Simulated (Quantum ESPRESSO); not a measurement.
# Bands by layer and vacuum level of bilayer T-SnBr2

How far below the vacuum do the levels of bilayer T-SnBr2 lie, and where along the normal do they sit?

Program: Quantum ESPRESSO 7.5. Level of theory: DFT, PBEsol, plane waves, ultrasoft GBRV pseudopotentials, scalar-relativistic, in the first sound run; inputs show where later runs differ. Results are calculated unless marked as measured.

**1. The structure**

Symmetry: P-3m1, No. 164, trigonal system. The conventional cell has a = 4.330 Å, b = 4.330 Å, c = 6.560 Å, α = 90.00°, β = 90.00°, γ = 120.00°. Nearest to Sn lie 6 Br at 3.01 Å. Nearest to Br lie 3 Sn at 3.01 Å. Farther neighbours and most contacts between anions are not listed.

As a file:

```cif
data_structure
_symmetry_space_group_name_H-M 'P-3m1'
_symmetry_Int_Tables_number 164
_cell_length_a 4.3298
_cell_length_b 4.3298
_cell_length_c 6.5599
_cell_angle_alpha 90.000
_cell_angle_beta 90.000
_cell_angle_gamma 120.000
_cell_volume 106.50
loop_
_atom_site_label
_atom_site_type_symbol
_atom_site_symmetry_multiplicity
_atom_site_Wyckoff_symbol
_atom_site_fract_x
_atom_site_fract_y
_atom_site_fract_z
_atom_site_occupancy
Sn1 Sn 1 b 0.00000 0.00000 0.50000 1
Br1 Br 2 d 0.33333 0.66667 0.75500 1
```

**2. The crystal that the slab is cut from**

The crystal itself, as given and without relaxation, is the reference for what the surface changes.

The input, scf.in:

```
&control
  calculation = 'scf'
  prefix = 'pes'
  outdir = './tmp'
  pseudo_dir = './pp'
  tprnfor = .true.
  tstress = .true.
/
&system
  ibrav = 0
  nat = 3
  ntyp = 2
  ecutwfc = 40.0
  ecutrho = 200.0
  occupations = 'smearing'
  nbnd = 18
  smearing = 'fd'
  degauss = 0.00147
/
&electrons
  conv_thr = 1.8e-08
  mixing_beta = 0.5
  electron_maxstep = 120
/
ATOMIC_SPECIES
Sn 118.7100 sn_pbesol_v1.4.uspp.F.UPF
Br 79.9040 br_pbesol_v1.4.uspp.F.UPF
CELL_PARAMETERS angstrom
 4.329809838 0.000000000 0.000000000
 -2.164904919 3.749725313 0.000000000
 0.000000000 0.000000000 6.559905460
ATOMIC_POSITIONS crystal
Sn 0.000000000 0.000000000 0.500000000
Br 0.333333333 0.666666667 0.755003830
Br 0.666666667 0.333333333 0.244996170
K_POINTS automatic
6 6 4 0 0 0
```

The run is started by

```bash
$ OMP_NUM_THREADS=1 mpirun -n 4 pw.x -nk 4 -in scf.in > scf.out
```

Log:

```text
Program PWSCF v.7.5 starts

     This program is part of the open-source Quantum ESPRESSO suite
     for quantum simulation of materials; please cite
         "P. Giannozzi et al., J. Phys.:Condens. Matter 21 395502 (2009);
         "P. Giannozzi et al., J. Phys.:Condens. Matter 29 465901 (2017);
         "P. Giannozzi et al., J. Chem. Phys. 152 154105 (2020);
          URL
     in publications or presentations arising from this work. More details at

     Parallel version (MPI & OpenMP), running on       4 processor cores
     Number of MPI processes:                 4
     Threads/MPI process:                     1

     MPI processes distributed on     1 nodes
     130191 MiB available memory on the printing compute node when the environment starts

     Current dimensions of program PWSCF are:
     Max number of different atomic species (ntypx) = 10
     Max number of k-points (npk) =  40000
     Max angular momentum in pseudopotentials (lmaxx) =  4
     Message from routine setup:
     using ibrav=0 with symmetry is DISCOURAGED, use correct ibrav instead

     K-points division:     npool     =       4
     Subspace diagonalization in iterative solution of the eigenvalue problem:
     a serial algorithm will be used

     G-vector sticks info
     --------------------
     sticks:   dense  smooth     PW     G-vecs:    dense   smooth      PW
     Sum         925     745    211                34303    24589    3969

     Using Slab Decomposition

     bravais-lattice index     =            0
     lattice parameter (alat)  =       8.1822  a.u.
     unit-cell volume          =     718.7245 (a.u.)^3
     number of atoms/cell      =            3
     number of atomic types    =            2
     number of electrons       =        28.00
     number of Kohn-Sham states=           18
     kinetic-energy cutoff     =      40.0000  Ry
     charge density cutoff     =     200.0000  Ry
     scf convergence threshold =      1.8E-08
     mixing beta               =       0.5000
     number of iterations used =            8  plain     mixing
     Exchange-correlation= SLA  PW   PSX  PSC
                           (   1   4  10   8   0   0   0)

     celldm(1)=   8.182155  celldm(2)=   0.000000  celldm(3)=   0.000000
     celldm(4)=   0.000000  celldm(5)=   0.000000  celldm(6)=   0.000000

     crystal axes: (cart. coord. in units of alat)
               a(1) = (   1.000000   0.000000   0.000000 )
               a(2) = (  -0.500000   0.866025   0.000000 )
               a(3) = (   0.000000   0.000000   1.515056 )

     reciprocal axes: (cart. coord. in units 2 pi/alat)
               b(1) = (  1.000000  0.577350 -0.000000 )
               b(2) = (  0.000000  1.154701  0.000000 )
               b(3) = (  0.000000 -0.000000  0.660041 )

     PseudoPot. # 1 for Sn read from file:
     ./pp/sn_pbesol_v1.4.uspp.F.UPF
     Pseudo is Ultrasoft + core correction, Zval = 14.0
     Generated by new atomic code, or converted to UPF format
     Using radial grid of  891 points,  6 beta functions with:
                l(1) =   0
                l(2) =   0
                l(3) =   1
                l(4) =   1
                l(5) =   2
                l(6) =   2
     Q(r) pseudized with  8 coefficients,  rinner =    1.350   1.350   1.350
                                                       1.350   1.350

     PseudoPot. # 2 for Br read from file:
     ./pp/br_pbesol_v1.4.uspp.F.UPF
     Pseudo is Ultrasoft + core correction, Zval =  7.0
     Generated by new atomic code, or converted to UPF format
     Using radial grid of  879 points,  6 beta functions with:
                l(1) =   0
                l(2) =   0
                l(3) =   1
                l(4) =   1
                l(5) =   2
                l(6) =   2
     Q(r) pseudized with  8 coefficients,  rinner =    1.200   1.200   1.200
                                                       1.200   1.200

     atomic species   valence    mass     pseudopotential
     Sn               14.00   118.71000     Sn( 1.00)
     Br                7.00    79.90400     Br( 1.00)

     12 Sym. Ops., with inversion, found

   Cartesian axes

     site n.     atom                  positions (alat units)
         1        Sn     tau(   1) = (   0.0000000   0.0000000   0.7575281  )
         2        Br     tau(   2) = (  -0.0000000   0.5773503   1.1438733  )
         3        Br     tau(   3) = (   0.5000000   0.2886751   0.3711830  )

     number of k points=    24  Fermi-Dirac smearing, width (Ry)=  0.0015
                       cart. coord. in units 2pi/alat
        k(    1) = (   0.0000000   0.0000000   0.0000000), wk =   0.0138889
        k(    2) = (   0.0000000   0.0000000   0.1650104), wk =   0.0277778
        k(    3) = (   0.0000000   0.0000000  -0.3300207), wk =   0.0138889
        k(    4) = (   0.0000000   0.1924501   0.0000000), wk =   0.0833333
        k(    5) = (   0.0000000   0.1924501   0.1650104), wk =   0.0833333
        k(    6) = (   0.0000000   0.1924501  -0.3300207), wk =   0.0833333
        k(    7) = (   0.0000000   0.3849002   0.0000000), wk =   0.0833333
        k(    8) = (   0.0000000   0.3849002   0.1650104), wk =   0.0833333
        k(    9) = (   0.0000000   0.3849002  -0.3300207), wk =   0.0833333
        k(   10) = (   0.0000000  -0.5773503   0.0000000), wk =   0.0416667
        k(   11) = (   0.0000000  -0.5773503   0.1650104), wk =   0.0833333
        k(   12) = (   0.0000000  -0.5773503  -0.3300207), wk =   0.0416667
        k(   13) = (   0.1666667   0.2886751   0.0000000), wk =   0.0833333
        k(   14) = (   0.1666667   0.2886751   0.1650104), wk =   0.1666667
        k(   15) = (   0.1666667   0.2886751  -0.3300207), wk =   0.0833333
        k(   16) = (   0.1666667   0.4811252   0.0000000), wk =   0.1666667
        k(   17) = (   0.1666667   0.4811252   0.1650104), wk =   0.1666667
        k(   18) = (   0.1666667   0.4811252  -0.3300207), wk =   0.1666667
        k(   19) = (   0.3333333   0.5773503   0.0000000), wk =   0.0277778
        k(   20) = (   0.3333333   0.5773503   0.1650104), wk =   0.0555556
        k(   21) = (   0.3333333   0.5773503  -0.3300207), wk =   0.0277778
        k(   22) = (   0.0000000   0.1924501  -0.1650104), wk =   0.0833333
        k(   23) = (   0.0000000   0.3849002  -0.1650104), wk =   0.0833333
        k(   24) = (  -0.1666667   0.4811252  -0.1650104), wk =   0.1666667

     Dense  grid:    34303 G-vectors     FFT dimensions: (  40,  40,  60)

     Smooth grid:    24589 G-vectors     FFT dimensions: (  36,  36,  50)

     Estimated max dynamical RAM per process >      59.03 MB

[...]
Davidson diagonalization with overlap
     ethr =  3.62E-07,  avg # of iterations =  4.0

     total cpu time spent up to now is        4.2 secs

     total energy              =    -240.09381839 Ry
     estimated scf accuracy    <       0.00000162 Ry

     iteration #  7     ecut=    40.00 Ry     beta= 0.50
     Davidson diagonalization with overlap
     ethr =  5.78E-09,  avg # of iterations = 11.0

     total cpu time spent up to now is        5.0 secs

     total energy              =    -240.09382645 Ry
     estimated scf accuracy    <       0.00000356 Ry

     iteration #  8     ecut=    40.00 Ry     beta= 0.50
     Davidson diagonalization with overlap
     ethr =  5.78E-09,  avg # of iterations =  2.0

     total cpu time spent up to now is        5.4 secs

     total energy              =    -240.09382637 Ry
     estimated scf accuracy    <       0.00000056 Ry

     iteration #  9     ecut=    40.00 Ry     beta= 0.50
     Davidson diagonalization with overlap
     ethr =  1.99E-09,  avg # of iterations =  5.8

     total cpu time spent up to now is        5.8 secs

     total energy              =    -240.09382669 Ry
     estimated scf accuracy    <       0.00000062 Ry

     iteration # 10     ecut=    40.00 Ry     beta= 0.50
     Davidson diagonalization with overlap
     ethr =  1.99E-09,  avg # of iterations =  2.0

     total cpu time spent up to now is        6.2 secs

     total energy              =    -240.09382677 Ry
     estimated scf accuracy    <       0.00000003 Ry

     iteration # 11     ecut=    40.00 Ry     beta= 0.50
     Davidson diagonalization with overlap
     ethr =  1.07E-10,  avg # of iterations =  7.7

     total cpu time spent up to now is        6.8 secs

     total energy              =    -240.09382681 Ry
     estimated scf accuracy    <       0.00000003 Ry

     iteration # 12     ecut=    40.00 Ry     beta= 0.50
     Davidson diagonalization with overlap
     ethr =  1.07E-10,  avg # of iterations =  2.0

     total cpu time spent up to now is        7.1 secs

     End of self-consistent calculation

          k = 0.0000 0.0000 0.0000 (  3043 PWs)   bands (ev):

   -17.6102 -17.6051 -17.6051 -17.6006 -17.6006 -11.2656 -10.8187  -3.0037
     1.3643   1.3643   1.3987   1.3987   1.7658   1.9768   5.2044   6.6413
     6.6413   9.8514

          k = 0.0000 0.0000 0.1650 (  3097 PWs)   bands (ev):

   -17.6102 -17.6051 -17.6051 -17.6006 -17.6006 -11.2212 -10.8715  -2.9358
     1.1867   1.3052   1.3052   1.4681   1.4681   2.5816   5.0809   6.5783
     6.5783  10.1591

          k = 0.0000 0.0000-0.3300 (  3096 PWs)   bands (ev):

   -17.6101 -17.6051 -17.6051 -17.6006 -17.6006 -11.1570 -10.9442  -2.8643
     0.8966   1.2775   1.2775   1.5061   1.5061   2.9112   4.9407   6.5175
     6.5175  10.5329

          k = 0.0000 0.1925 0.0000 (  3076 PWs)   bands (ev):

   -17.6098 -17.6079 -17.6044 -17.6010 -17.5987 -11.1892 -10.7877  -3.0273
     0.4357   0.9582   0.9696   1.5746   1.7542   2.7222   5.7210   6.2869
     6.8174  10.1173

          k = 0.0000 0.1925 0.1650 (  3064 PWs)   bands (ev):

   -17.6098 -17.6079 -17.6044 -17.6009 -17.5987 -11.1487 -10.8345  -3.0017
     0.6494   0.9242   1.0518   1.4252   1.4719   2.7322   5.7741   6.4728
     6.8679  10.1640

          k = 0.0000 0.1925-0.3300 (  3072 PWs)   bands (ev):

   -17.6098 -17.6079 -17.6044 -17.6010 -17.5987 -11.0907 -10.8990  -2.9604
     0.5951   1.0522   1.0669   1.1806   1.4793   2.8735   5.6136   6.6732
     6.7825  10.0741

          k = 0.0000 0.3849 0.0000 (  3078 PWs)   bands (ev):

   -17.6177 -17.6066 -17.6047 -17.5998 -17.5930 -11.0125 -10.7411  -3.1610
    -0.2294   0.4162   0.5712   1.5128   1.5714   2.8031   5.7841   7.0358
     7.1920   9.0792

          k = 0.0000 0.3849 0.1650 (  3062 PWs)   bands (ev):

   -17.6177 -17.6066 -17.6047 -17.5998 -17.5930 -10.9836 -10.7718  -3.1925
    -0.1172   0.5837   0.6501   1.3386   1.4502   2.5151   6.1081   7.1757
     7.3576   9.5281

          k = 0.0000 0.3849-0.3300 (  3070 PWs)   bands (ev):

[...]
7.1970   9.4822

          k = 0.0000-0.5774 0.0000 (  3082 PWs)   bands (ev):

[...]
7.7057   8.7020

          k = 0.0000-0.5774 0.1650 (  3088 PWs)   bands (ev):

[...]
7.4412   9.0065

          k = 0.0000-0.5774-0.3300 (  3068 PWs)   bands (ev):

[...]
7.3482   9.3369

          k = 0.1667 0.2887 0.0000 (  3072 PWs)   bands (ev):

[...]
7.1287   9.7113

          k = 0.1667 0.2887 0.1650 (  3071 PWs)   bands (ev):

[...]
7.1829   9.6780

          k = 0.1667 0.2887-0.3300 (  3072 PWs)   bands (ev):

[...]
7.1866   9.8159

          k = 0.1667 0.4811 0.0000 (  3068 PWs)   bands (ev):

[...]
7.5218   9.2207

          k = 0.1667 0.4811 0.1650 (  3071 PWs)   bands (ev):

[...]
7.5067   9.6348

          k = 0.1667 0.4811-0.3300 (  3066 PWs)   bands (ev):

[...]
7.2869   9.8849

          k = 0.3333 0.5774 0.0000 (  3084 PWs)   bands (ev):

[...]
7.5375   9.9422

          k = 0.3333 0.5774 0.1650 (  3075 PWs)   bands (ev):

[...]
7.4658  10.2619

          k = 0.3333 0.5774-0.3300 (  3060 PWs)   bands (ev):

   -17.6134 -17.6134 -17.6027 -17.5963 -17.5963 -10.7878 -10.7878  -3.2511
    -0.3880  -0.3880   0.0172   1.6109   1.6109   3.1127   6.5843   6.5843
     7.3917  11.2025

          k = 0.0000 0.1925-0.1650 (  3064 PWs)   bands (ev):

   -17.6098 -17.6079 -17.6044 -17.6010 -17.5987 -11.1490 -10.8343  -2.9865
     0.4149   0.9547   0.9707   1.5816   1.5983   2.8916   5.5383   6.5042
     6.7333   9.8653

          k = 0.0000 0.3849-0.1650 (  3062 PWs)   bands (ev):

   -17.6177 -17.6066 -17.6047 -17.5998 -17.5930 -10.9849 -10.7708  -3.1451
    -0.4291   0.5543   0.6143   1.5077   1.6194   2.8555   5.7227   7.0387
     7.0584   9.0803

          k =-0.1667 0.4811-0.1650 (  3071 PWs)   bands (ev):

   -17.6183 -17.6074 -17.6049 -17.5991 -17.5922 -10.8810 -10.7562  -3.2429
    -0.4984   0.1780   0.4666   1.1938   1.5609   2.8620   6.2672   7.0594
     7.3479   9.3807

     the Fermi energy is     4.0964 ev

!    total energy              =    -240.09382682 Ry
     estimated scf accuracy    <          2.6E-09 Ry
     smearing contrib. (-TS)   =       0.00000000 Ry
     internal energy E=F+TS    =    -240.09382682 Ry

     The total energy is F=E-TS. E is the sum of the following terms:
     one-electron contribution =    -108.81507113 Ry
     hartree contribution      =      67.34115516 Ry
     xc contribution           =     -81.76587197 Ry
     ewald contribution        =    -116.85403887 Ry

     convergence has been achieved in  12 iterations

     Forces acting on atoms (cartesian axes, Ry/au):

     atom    1 type  1   force =     0.00000000   -0.00000000    0.00000000
     atom    2 type  2   force =    -0.00000000   -0.00000000   -0.00537936
     atom    3 type  2   force =     0.00000000    0.00000000    0.00537936

     Total force =     0.007608     Total SCF correction =     0.000143

     Computing stress (Cartesian axis) and pressure

          total   stress  (Ry/bohr**3)                   (kbar)     P=       -8.98
  -0.00006431   0.00000000   0.00000000           -9.46        0.00        0.00
   0.00000000  -0.00006431   0.00000000            0.00       -9.46        0.00
   0.00000000   0.00000000  -0.00005461            0.00        0.00       -8.03

     XML data file, charge density, pseudopotentials, collected wavefunctions

     Called by init_run:

     Called by electrons:

     Called by c_bands:

     Called by *egterg:

     Called by h_psi:
                                        0.00s GPU  (     514 calls)

     General routines

     Parallel routines

=------------------------------------------------------------------------------=
   JOB DONE.
=------------------------------------------------------------------------------=
```

Run time: 8.4 s. Hardware: 4 MPI ranks of AMD EPYC 9R14 (Zen 4), shared host; 32 s of CPU time.

Numbers from this step:

| Property | Result |
| --- | --- |
| free energy | -3266.6429 eV |
| Fermi energy | 4.096 eV |
| pressure | -0.898 GPa |
| gap on the k-mesh | 1.828 eV |

At this level the gap is 1.83 eV on the k-mesh of the self-consistent run, which can miss the band edges.

[end of part 1 of 8]

[Logs are printed without paths, hosts, clocks, repeated set-up lines and the standing remarks that a program may print on its own settings, such as how far it seeks lower states.]

[Hosts, paths, dates, database ids (printed as entryN), source tags and the programs' standing remarks are cut or masked in the printed files.]

[Maps of the electrostatic potential energy from the unnamed code leave out the sawtooth potential of an applied field or a dipole correction, so their vacuum need not be flat; work functions include it.]
